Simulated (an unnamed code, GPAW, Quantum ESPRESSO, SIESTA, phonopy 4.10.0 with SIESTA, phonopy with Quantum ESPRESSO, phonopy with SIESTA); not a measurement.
# Sn: heat capacity C_V against temperature, fitted and tested on a withheld row

System: Sn, 2 Sn in the cell, space group I4_1/amd. Cell as run: a = 4.402, b = 4.402, c = 4.402 Å, angles 97.3, 97.3, 138.1°, 2 atoms.

Method: DFT LDA, numerical atomic orbitals (DZP), PseudoDojo norm-conserving pseudopotentials converted to PSML (phonopy 4.10.0 with SIESTA 5.4.2). Settings shared by all rows: grid guard on, DZP basis, cutoff 800 Ry, orbital energy shift 0.005 Ry, smearing width 0.1 eV, 7×7×7 k-mesh, own relaxed cell on, 2×2×2 supercell, displacement 0.02 Å, n displaced cells 1. These are harmonic frequencies at zero temperature: anharmonic shifts and linewidths and thermal expansion are left out. The q mesh stands for a supercell only 8.7 Å across, so branches between the solved wavevectors are rough. The structure comes from a database and need not be the phase that is stable at ambient conditions.

Harmonic thermodynamic functions per atom, summed by phonopy over a mesh off the zone centre; melting is ignored.

Results; the value marked ? is withheld:

```csv
temperature (K),heat capacity C_V (J/mol-atom/K)
0,0.00
50,15.24
100,21.57
200,24.01
300,?
400,24.70
500,24.79
600,24.84
700,24.86
800,24.88
900,24.90
1000,24.90
```

Choose a law, fit it, and give the withheld heat capacity C_V (temperature = 300 K).

**Law.** At high temperature the harmonic heat capacity approaches 3R as C_V = 3R (1 − Θ²/20T² + b/T⁴), a parabola in 1/T², with Θ the second-moment Debye temperature. Only rows above 0.85 × 3R are used. In symbols, C_V = c0 + c1 w + c2 w², w = 10⁴/T², with heat capacity C_V in J/mol-atom/K.

**Fit.** Least squares on 9 rows gives c0 = 24.9418, c1 = -3.848 and c2 = 0.4762.

```csv
temperature (K),w,computed,fit,computed − fit
100,1,21.57,21.570,0.000
200,0.25,24.01,24.010,0.000
400,0.0625,24.70,24.703,-0.003
500,0.04,24.79,24.789,0.001
600,0.027778,24.84,24.835,0.005
700,0.020408,24.86,24.863,-0.003
800,0.015625,24.88,24.882,-0.002
900,0.012346,24.90,24.894,0.006
1000,0.01,24.90,24.903,-0.003
```

The intercept, 24.94, stands against 3R = 24.94 J/(mol K). From the linear term, Θ = √(−20 × 10⁴ c1 / c0) = 176 K.

**Prediction.** At temperature = 300 K, w = 0.11111, so the law predicts 24.520 J/mol-atom/K. The computed value is 24.52 J/mol-atom/K, within one unit of its last digit of the prediction. The row lies between fitted rows, so this is an interpolation. The miss is of the size of the rounding of the printed values.

Measured cost: 10 min on 4 threads of Intel Xeon at 2.70GHz, shared host (SIESTA, forces on displaced supercells, LDA, Sn, 2 atoms in the unit cell, k-mesh 7×7×7, basis DZP, supercell 2×2×2).

[Host names and launcher messages were left out of these logs when they were recorded.]

[Logs are printed without paths, hosts, clocks, repeated set-up lines and the standing remarks that a program may print on its own settings, such as how far it seeks lower states.]

[Hosts, paths, dates, database ids (printed as entryN), source tags and the programs' standing remarks are cut or masked in the printed files.]

[This study's Quantum ESPRESSO runs used version 7.5.]
